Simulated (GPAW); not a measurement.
## RbH (Fm-3m): dielectric function

What do local fields and a kernel do to the response of RbH (Fm-3m)?

Main program and level: GPAW 26.7.0; LDA and many-body steps on it, plane waves.

The database entry behind the starting cell differs from later determinations by our own check (0.1 to 0.3 % short, probably kX units), so it need not match the best structure at ambient conditions.

### 1. Starting point

The structure is cubic, space group Fm-3m (No. 225). The conventional cell has a = 6.037 Å, b = 6.037 Å, c = 6.037 Å, α = 90.00°, β = 90.00°, γ = 90.00°. Nearest to Rb lie 6 H at 3.02 Å. Nearest to H lie 6 Rb at 3.02 Å. Farther neighbours are not listed.

Coordinates:

```
Rb H
1.0
     0.00000    3.01850    3.01850
     3.01850    0.00000    3.01850
     3.01850    3.01850    0.00000
Rb H
1 1
Direct
  0.00000 0.00000 0.00000
  0.50000 0.50000 0.50000
```

The cell and positions come from the Crystallography Open Database and are kept as given unless a step says otherwise.

### 2. Empty states on the mesh, 8×8×8 mesh, 73 bands

This step: GPAW 26.7.0; DFT, LDA, plane waves, PAW.

The sums over transitions need many empty states on a uniform mesh; this step solves for them.

The input, run.py:

```python
import json
import numpy as np
from gpaw.mpi import world
from gpaw import GPAW

calc = GPAW('gs.gpw').fixed_density(kpts={'size': (8, 8, 8), 'gamma': True},
    nbands=85,
    convergence={'bands': 73},
    txt='nscf.txt')
calc.write('full.gpw', mode='all')
res = {}
kpts = calc.get_ibz_k_points()
res['kpts'] = kpts
res['eigenvalues'] = [calc.get_eigenvalues(kpt=k) for k in range(len(kpts))]
res['n_electrons'] = calc.get_number_of_electrons()

if world.rank == 0:
    with open('result.json', 'w') as f:
        json.dump(res, f, default=lambda x: x.tolist())
```

Launch:

```sh
> mpirun -n 4 gpaw python run.py
```

Numbers of over 12 decimals in the logs are rounded to 6 here.

The log of the run:

```text
Diagonalizing LCAO Hamiltonian
Converting LCAO to pw mode
convergence criteria:
- Maximum integral of absolute [eigenst]ate change: 4e-08 eV^2 / valence electron
maximum number of iterations: 100

SCF iterations
|iter     |     time |      energy | eigst |  dens |
|iter:   1|  |             | +4.46 |       |
|iter:   2|  |             | +3.21 |       |
|iter:   3|  |             | +2.04 |       |
[...]
|iter:  11|  |             | -6.03 |       |
|iter:  12|  |             | -6.82 |       |
|iter:  13|  |             | -7.49c|       |
SCF steps: 13
  __  _  _
 | _ |_)|_||  |
 |__||  | ||/\| - 26.7.0

Input parameters:
  mode=PW(ecut=600.0),
  convergence={'bands': 73},
  gpts=array([25, 25, 25]),
  kpts=MonkhorstPack(size=(8, 8, 8), gamma=True),
  maxiter=100,
  nbands=85,
  occupations=Occupations(name='fermi-dirac', width=0.001, fixmagmom=False),
  parallel={},
  xc=XC(name='LDA')
# Writing to full.gpw (mode='all')
  [... matrices ...]

timing:  # [seconds]
  Total: 0.050  # ━━━━━━━━━━━━━━━━━━━━━━━━━━━━━━━━━━━━━━━━━━━━━━━━━━━━━━━━━━━
```

Elapsed: 25 s, on 4 MPI ranks of Arm Neoverse V2, shared host; peak memory 0.75 GiB; 1.7 min of CPU time.

This step gave:

| Property | Result |
| --- | --- |
| gap | 2.536 eV |
| k of the valence top | 0.5, 0.5, 0.5 |
| k of the conduction bottom | 0.5, 0.5, 0.5 |
| least direct gap | 2.536 eV |
| k points computed | 29 |
| lowest point of the top converged band, above the valence top | 60.4203 eV |

On this mesh the gap is 2.536 eV.

### 3. RPA response

The response function is computed on a frequency grid, with local fields up to the given cutoff.

This step: linear response, RPA, on LDA, plane waves, PAW.

The input, run.py:

```python
import json
import numpy as np
from gpaw.mpi import world
from gpaw.response.df import DielectricFunction

df = DielectricFunction('full.gpw',
    ecut=50,
    nbands=73,
    eta=0.2,
    frequencies={'type': 'nonlinear', 'domega0': 0.05, 'omega2': 10.0},
    intraband=False,
    txt='df.txt')
res = {'optical': {}, 'eels': []}
for d in 'x':
    y0, y = df.get_dielectric_function(direction=d, xc='RPA', filename=None)
    res['optical'][d] = [y0.real, y0.imag, y.real, y.imag]
res['w'] = df.get_frequencies()
for q_c in [[0.125, 0, 0], [0.25, 0, 0], [0.5, 0, 0], [0.75, 0, 0], [1.25, 0, 0]]:
    res['eels'].append(df.get_eels_spectrum(q_c=q_c, xc='RPA', filename=None))

if world.rank == 0:
    with open('result.json', 'w') as f:
        json.dump(res, f, default=lambda x: x.tolist())
```

Launch:

```sh
> mpirun -n 4 gpaw python run.py
```

The log of the run:

```text
Using integrator: PointIntegrator
NonLinearFrequencyDescriptor(from 0.000 to 93.791 eV, 385 points)
Nonperiodic BCs:  [False False False]
Using integrator: PointIntegrator
NonLinearFrequencyDescriptor(from 0.000 to 93.791 eV, 385 points)
Nonperiodic BCs:  [False False False]

Calculating chi0 body with:
    Ground state adapter containing:
    Number of spins: 1
    Number of kpoints: 512
    Number of irreducible kpoints: 29
    Number of completely occupied states: 5
    Number of partially occupied states: 5
    Occupied states memory: 1.192093 M / cpu

    Linear response parametrization:
    q_c: [0.0, 0.0, 0.0]
    Number of frequency points: 385
    Planewave cutoff: 50.0
    Number of bands: 73
    Number of planewaves: 59
    Broadening (eta): 0.2
    comm.size: 4
    kncomm.size: 4
    blockcomm.size: 1

    Memory estimate of potentially large arrays:
        chi0_wGG: 20.449600 M / cpu
Integrating chi0 body.

Symmetries of q_c:
    Direct symmetries (Uq -> q): 48
    Indirect symmetries (TUq -> q): 0
In total 48 allowed symmetries.

  [... matrices ...]
29 groups of equivalent kpoints. 94.3359375% reduction.

Integral kind: spectral function

Calculating chi0 optical extensions with:
    Ground state adapter containing:
    Number of spins: 1
    Number of kpoints: 512
    Number of irreducible kpoints: 29
    Number of completely occupied states: 5
    Number of partially occupied states: 5
    Occupied states memory: 1.192093 M / cpu

    Linear response parametrization:
    Number of frequency points: 385
    Planewave cutoff: 50.0
    Number of bands: 73
    Number of planewaves: 59
    Broadening (eta): 0.2
Integrating chi0 head and wings.

Symmetries of q_c:
    Direct symmetries (Uq -> q): 48
    Indirect symmetries (TUq -> q): 0
In total 48 allowed symmetries.

  [... matrices ...]
29 groups of equivalent kpoints. 94.3359375% reduction.

Integral kind: spectral function wings

Calculating chi0 body with:
    Ground state adapter containing:
    Number of spins: 1
    Number of kpoints: 512
    Number of irreducible kpoints: 29
    Number of completely occupied states: 5
    Number of partially occupied states: 5
    Occupied states memory: 1.192093 M / cpu

    Linear response parametrization:
    q_c: [0.125, 0.0, 0.0]
    Number of frequency points: 385
    Planewave cutoff: 50.0
    Number of bands: 73
    Number of planewaves: 52
    Broadening (eta): 0.2
    comm.size: 4
    kncomm.size: 4
    blockcomm.size: 1

    Memory estimate of potentially large arrays:
        chi0_wGG: 15.885009765625 M / cpu
Integrating chi0 body.

Symmetries of q_c:
    Direct symmetries (Uq -> q): 6
    Indirect symmetries (TUq -> q): 0
In total 6 allowed symmetries.

  [... matrices ...]
120 groups of equivalent kpoints. 76.5625% reduction.

Integral kind: spectral function

[... 4 further calls ...]
```

Elapsed: 17 s, on 4 MPI ranks; peak memory 0.97 GiB; 69 s of CPU time.

Numbers from this step:

- ε at zero frequency: 2.776
- the same without local fields: 3.177

The static value is 2.78.

The ε₂ has structure finer than the step of the table below, so its rows give means over 1 eV, whole bins alone (the curve runs from 0 to 39.8 eV). Peaks (eV: height): xx, no local fields 4.0: 2.93, 5.2: 2.59, 7.0: 2.43, 15.0: 1.74, 16.8: 1.92, 20.6: 1.74; xx, local fields 4.2: 2.34, 5.2: 2.01, 7.0: 2.25, 10.4: 0.947, 13.8: 0.880, 21.4: 0.899.

RPA, broadening 0.2 eV. The ε₂ by photon energy; means over each step:

| photon energy (eV) | xx, no local fields | xx, local fields |
| --- | --- | --- |
| 1 | 0.0460 | 0.0364 |
| 2 | 0.246 | 0.196 |
| 3 | 1.54 | 1.19 |
| 4 | 2.43 | 1.89 |
| 5 | 2.23 | 1.72 |
| 6 | 1.52 | 1.31 |
| 7 | 1.84 | 1.69 |
| 8 | 0.949 | 1.07 |
| 9 | 0.814 | 1.02 |
| 10 | 0.657 | 0.733 |
| 11 | 0.444 | 0.516 |
| 12 | 0.336 | 0.342 |
| 13 | 0.755 | 0.663 |
| 14 | 1.27 | 0.804 |
| 15 | 1.52 | 0.763 |
| 16 | 1.16 | 0.548 |
| 17 | 1.56 | 0.615 |
| 18 | 1.32 | 0.517 |
| 19 | 1.48 | 0.502 |
| 20 | 1.55 | 0.476 |
| 21 | 1.18 | 0.676 |
| 22 | 0.672 | 0.717 |
| 23 | 0.388 | 0.777 |
| 24 | 0.273 | 0.708 |
| 25 | 0.178 | 0.489 |
| 26 | 0.183 | 0.272 |
| 27 | 0.216 | 0.306 |
| 28 | 0.193 | 0.312 |
| 29 | 0.168 | 0.322 |
| 30 | 0.145 | 0.315 |
| 31 | 0.106 | 0.277 |
| 32 | 0.0935 | 0.237 |
| 33 | 0.0816 | 0.238 |
| 34 | 0.0754 | 0.229 |
| 35 | 0.0545 | 0.204 |
| 36 | 0.0482 | 0.172 |
| 37 | 0.0398 | 0.148 |
| 38 | 0.0360 | 0.0982 |
| 39 | 0.0447 | 0.122 |

The loss function, xx has structure finer than the step of the table below, so its rows give means over 1 eV, whole bins alone (the curve runs from 0 to 39.8 eV). Peaks (eV: height): 7.8: 0.588, 9.4: 0.664, 10.8: 0.755, 15.8: 0.561, 17.2: 0.513, 25.0: 0.965, 28.8: 0.515.

Optical limit, local fields. The loss function, xx by energy loss; means over each step:

| energy loss (eV) | loss function, xx |
| --- | --- |
| 1 | 0.00437 |
| 2 | 0.0174 |
| 3 | 0.0895 |
| 4 | 0.194 |
| 5 | 0.249 |
| 6 | 0.334 |
| 7 | 0.350 |
| 8 | 0.510 |
| 9 | 0.554 |
| 10 | 0.470 |
| 11 | 0.516 |
| 12 | 0.201 |
| 13 | 0.272 |
| 14 | 0.397 |
| 15 | 0.459 |
| 16 | 0.455 |
| 17 | 0.430 |
| 18 | 0.408 |
| 19 | 0.380 |
| 20 | 0.341 |
| 21 | 0.355 |
| 22 | 0.487 |
| 23 | 0.600 |
| 24 | 0.738 |
| 25 | 0.927 |
| 26 | 0.555 |
| 27 | 0.442 |
| 28 | 0.421 |
| 29 | 0.472 |
| 30 | 0.454 |
| 31 | 0.445 |
| 32 | 0.378 |
| 33 | 0.371 |
| 34 | 0.357 |
| 35 | 0.351 |
| 36 | 0.290 |
| 37 | 0.257 |
| 38 | 0.162 |
| 39 | 0.183 |

The -Im 1/eps(q) has structure finer than the step of the table below, so its rows give means over 2 eV, whole bins alone (the curve runs from 0 to 39.8 eV). Peaks (eV: height): q = 0.225 1/A 7.8: 0.585, 9.4: 0.653, 10.8: 0.580, 25.0: 0.947; q = 0.451 1/A 9.6: 0.611, 15.4: 0.536, 25.0: 0.912, 28.8: 0.509; q = 0.901 1/A 8.4: 0.568, 15.4: 0.448, 25.2: 0.774, 30.4: 0.498; q = 1.352 1/A 8.8: 0.365, 13.2: 0.351, 25.2: 0.532, 30.4: 0.431; q = 2.253 1/A 11.8: 0.148, 20.6: 0.203, 25.2: 0.202, 36.6: 0.307.

RPA, local fields; q along the first reciprocal vector. Table of -Im 1/eps(q) by energy loss; means over each step:

| energy loss (eV) | q = 0.225 1/A | q = 0.451 1/A | q = 0.901 1/A | q = 1.352 1/A | q = 2.253 1/A |
| --- | --- | --- | --- | --- | --- |
| 2 | 0.0177 | 0.00998 | 0.00503 | 0.00352 | 9.6e-4 |
| 4 | 0.176 | 0.140 | 0.0565 | 0.0432 | 0.0121 |
| 6 | 0.291 | 0.279 | 0.223 | 0.134 | 0.0305 |
| 8 | 0.491 | 0.492 | 0.420 | 0.249 | 0.0522 |
| 10 | 0.528 | 0.468 | 0.355 | 0.254 | 0.0620 |
| 12 | 0.279 | 0.315 | 0.344 | 0.271 | 0.100 |
| 14 | 0.383 | 0.383 | 0.376 | 0.295 | 0.0962 |
| 16 | 0.438 | 0.411 | 0.338 | 0.280 | 0.102 |
| 18 | 0.412 | 0.390 | 0.331 | 0.282 | 0.146 |
| 20 | 0.333 | 0.318 | 0.274 | 0.237 | 0.177 |
| 22 | 0.476 | 0.452 | 0.370 | 0.283 | 0.163 |
| 24 | 0.757 | 0.718 | 0.603 | 0.416 | 0.188 |
| 26 | 0.618 | 0.617 | 0.560 | 0.414 | 0.182 |
| 28 | 0.456 | 0.459 | 0.445 | 0.360 | 0.173 |
| 30 | 0.458 | 0.462 | 0.462 | 0.402 | 0.213 |
| 32 | 0.395 | 0.395 | 0.403 | 0.374 | 0.216 |
| 34 | 0.368 | 0.366 | 0.375 | 0.370 | 0.246 |
| 36 | 0.294 | 0.297 | 0.316 | 0.338 | 0.272 |
| 38 | 0.186 | 0.189 | 0.209 | 0.241 | 0.232 |

### 4. ALDA response

This step: linear response, ALDA, on LDA, plane waves, PAW.

run.py: that of step 3 with these lines changed.

```diff
@@ -14,7 +14,7 @@
 for d in 'x':
-    y0, y = df.get_dielectric_function(direction=d, xc='RPA', filename=None)
+    y0, y = df.get_dielectric_function(direction=d, xc='ALDA', filename=None)
     res['optical'][d] = [y0.real, y0.imag, y.real, y.imag]
 res['w'] = df.get_frequencies()
-for q_c in [[0.125, 0, 0], [0.25, 0, 0], [0.5, 0, 0], [0.75, 0, 0], [1.25, 0, 0]]:
-    res['eels'].append(df.get_eels_spectrum(q_c=q_c, xc='RPA', filename=None))
+for q_c in [[0.5, 0, 0]]:
+    res['eels'].append(df.get_eels_spectrum(q_c=q_c, xc='ALDA', filename=None))
```

Launch:

```sh
> mpirun -n 4 gpaw python run.py
```

The log of the run:

```text
Using integrator: PointIntegrator
NonLinearFrequencyDescriptor(from 0.000 to 93.791 eV, 385 points)
Nonperiodic BCs:  [False False False]
Using integrator: PointIntegrator
NonLinearFrequencyDescriptor(from 0.000 to 93.791 eV, 385 points)
Nonperiodic BCs:  [False False False]

Calculating chi0 body with:
    Ground state adapter containing:
    Number of spins: 1
    Number of kpoints: 512
    Number of irreducible kpoints: 29
    Number of completely occupied states: 5
    Number of partially occupied states: 5
    Occupied states memory: 1.192093 M / cpu

    Linear response parametrization:
    q_c: [0.0, 0.0, 0.0]
    Number of frequency points: 385
    Planewave cutoff: 50.0
    Number of bands: 73
    Number of planewaves: 59
    Broadening (eta): 0.2
    comm.size: 4
    kncomm.size: 4
    blockcomm.size: 1

    Memory estimate of potentially large arrays:
        chi0_wGG: 20.449600 M / cpu
Integrating chi0 body.

Symmetries of q_c:
    Direct symmetries (Uq -> q): 48
    Indirect symmetries (TUq -> q): 0
In total 48 allowed symmetries.

  [... matrices ...]
29 groups of equivalent kpoints. 94.3359375% reduction.

Integral kind: spectral function

Calculating chi0 optical extensions with:
    Ground state adapter containing:
    Number of spins: 1
    Number of kpoints: 512
    Number of irreducible kpoints: 29
    Number of completely occupied states: 5
    Number of partially occupied states: 5
    Occupied states memory: 1.192093 M / cpu

    Linear response parametrization:
    Number of frequency points: 385
    Planewave cutoff: 50.0
    Number of bands: 73
    Number of planewaves: 59
    Broadening (eta): 0.2
Integrating chi0 head and wings.

Symmetries of q_c:
    Direct symmetries (Uq -> q): 48
    Indirect symmetries (TUq -> q): 0
[...]
(0,0)   1.00000000  0.99999390  yes
      (1,-1)  0.00000000  0.00000000  yes
      (1,0)   0.00000000  0.00000000  yes
[...]
In total: 1.000000 of the surface norm square is covered on average
      In total: 1.000000 of the surface norm square could be covered on average

    RSHE of atom 1
      (l,m)   max weight  avg weight  included
[...]
In total: 1.000000 of the surface norm square is covered on average
      In total: 1.000000 of the surface norm square could be covered on average

  [... matrices ...]

Calculating chi0 body with:
    Ground state adapter containing:
    Number of spins: 1
    Number of kpoints: 512
    Number of irreducible kpoints: 29
    Number of completely occupied states: 5
    Number of partially occupied states: 5
    Occupied states memory: 1.192093 M / cpu

    Linear response parametrization:
    q_c: [0.5, 0.0, 0.0]
    Number of frequency points: 385
    Planewave cutoff: 50.0
    Number of bands: 73
    Number of planewaves: 40
    Broadening (eta): 0.2
    comm.size: 4
    kncomm.size: 4
    blockcomm.size: 1

    Memory estimate of potentially large arrays:
        chi0_wGG: 9.3994140625 M / cpu
Integrating chi0 body.

Symmetries of q_c:
    Direct symmetries (Uq -> q): 12
    Indirect symmetries (TUq -> q): 0
In total 12 allowed symmetries.

  [... matrices ...]
65 groups of equivalent kpoints. 87.3046875% reduction.

Integral kind: spectral function

Calculating ALDA kernel
Calculating f(G)
    Calculating PAW corrections

    RSHE of atom 0
      (l,m)   max weight  avg weight  included
[...]
In total: 1.000000 of the surface norm square is covered on average
      In total: 1.000000 of the surface norm square could be covered on average

    RSHE of atom 1
      (l,m)   max weight  avg weight  included
[...]
(2,-1)  0.00000000  0.00000000  yes
      (2,0)   0.00000000  0.00000000  yes
[... further lines of this kind ...]
      In total: 1.000000 of the surface norm square is covered on average
      In total: 1.000000 of the surface norm square could be covered on average
```

Run time: 6.8 s. Hardware: 4 MPI ranks; peak memory 0.96 GiB.

Numbers from this step:

```
ε at zero frequency           : 2.993
the same without local fields : 3.177
```

The static value is 2.99.

The ε₂ has structure finer than the step of the table below, so its rows give means over 1 eV, whole bins alone (the curve runs from 0 to 39.8 eV). Peaks (eV: height): xx, no local fields 4.0: 2.93, 5.2: 2.59, 7.0: 2.43, 15.0: 1.74, 16.8: 1.92, 20.6: 1.74; xx, local fields 4.2: 2.76, 5.2: 2.46, 7.0: 2.51, 10.4: 0.883, 13.8: 1.02, 21.2: 1.17.

ALDA, broadening 0.2 eV. Table of ε₂ by photon energy; means over each step:

| photon energy (eV) | xx, no local fields | xx, local fields |
| --- | --- | --- |
| 1 | 0.0460 | 0.0432 |
| 2 | 0.246 | 0.231 |
| 3 | 1.54 | 1.44 |
| 4 | 2.43 | 2.29 |
| 5 | 2.23 | 2.11 |
| 6 | 1.52 | 1.46 |
| 7 | 1.84 | 1.86 |
| 8 | 0.949 | 1.03 |
| 9 | 0.814 | 0.914 |
| 10 | 0.657 | 0.678 |
| 11 | 0.444 | 0.453 |
| 12 | 0.336 | 0.333 |
| 13 | 0.755 | 0.728 |
| 14 | 1.27 | 0.915 |
| 15 | 1.52 | 0.818 |
| 16 | 1.16 | 0.564 |
| 17 | 1.56 | 0.717 |
| 18 | 1.32 | 0.597 |
| 19 | 1.48 | 0.594 |
| 20 | 1.55 | 0.584 |
| 21 | 1.18 | 0.878 |
| 22 | 0.672 | 0.846 |
| 23 | 0.388 | 0.842 |
| 24 | 0.273 | 0.682 |
| 25 | 0.178 | 0.406 |
| 26 | 0.183 | 0.252 |
| 27 | 0.216 | 0.311 |
| 28 | 0.193 | 0.321 |
| 29 | 0.168 | 0.300 |
| 30 | 0.145 | 0.297 |
| 31 | 0.106 | 0.252 |
| 32 | 0.0935 | 0.219 |
| 33 | 0.0816 | 0.217 |
| 34 | 0.0754 | 0.202 |
| 35 | 0.0545 | 0.164 |
| 36 | 0.0482 | 0.141 |
| 37 | 0.0398 | 0.115 |
| 38 | 0.0360 | 0.0814 |
| 39 | 0.0447 | 0.107 |

(Part 1 of 2 ends here.)

[Paths, hosts, dates, memory and timing lines, banners, echoed tables and standing remarks are left out of the program output.]

[Logs are printed without paths, hosts, clocks, repeated set-up lines and the standing remarks that a program may print on its own settings, such as how far it seeks lower states.]

[Runs of the session that timed out or met a known fault of the program may be left out.]

[Hosts, paths, dates, database ids (printed as entryN), source tags and the programs' standing remarks are cut or masked in the printed files.]
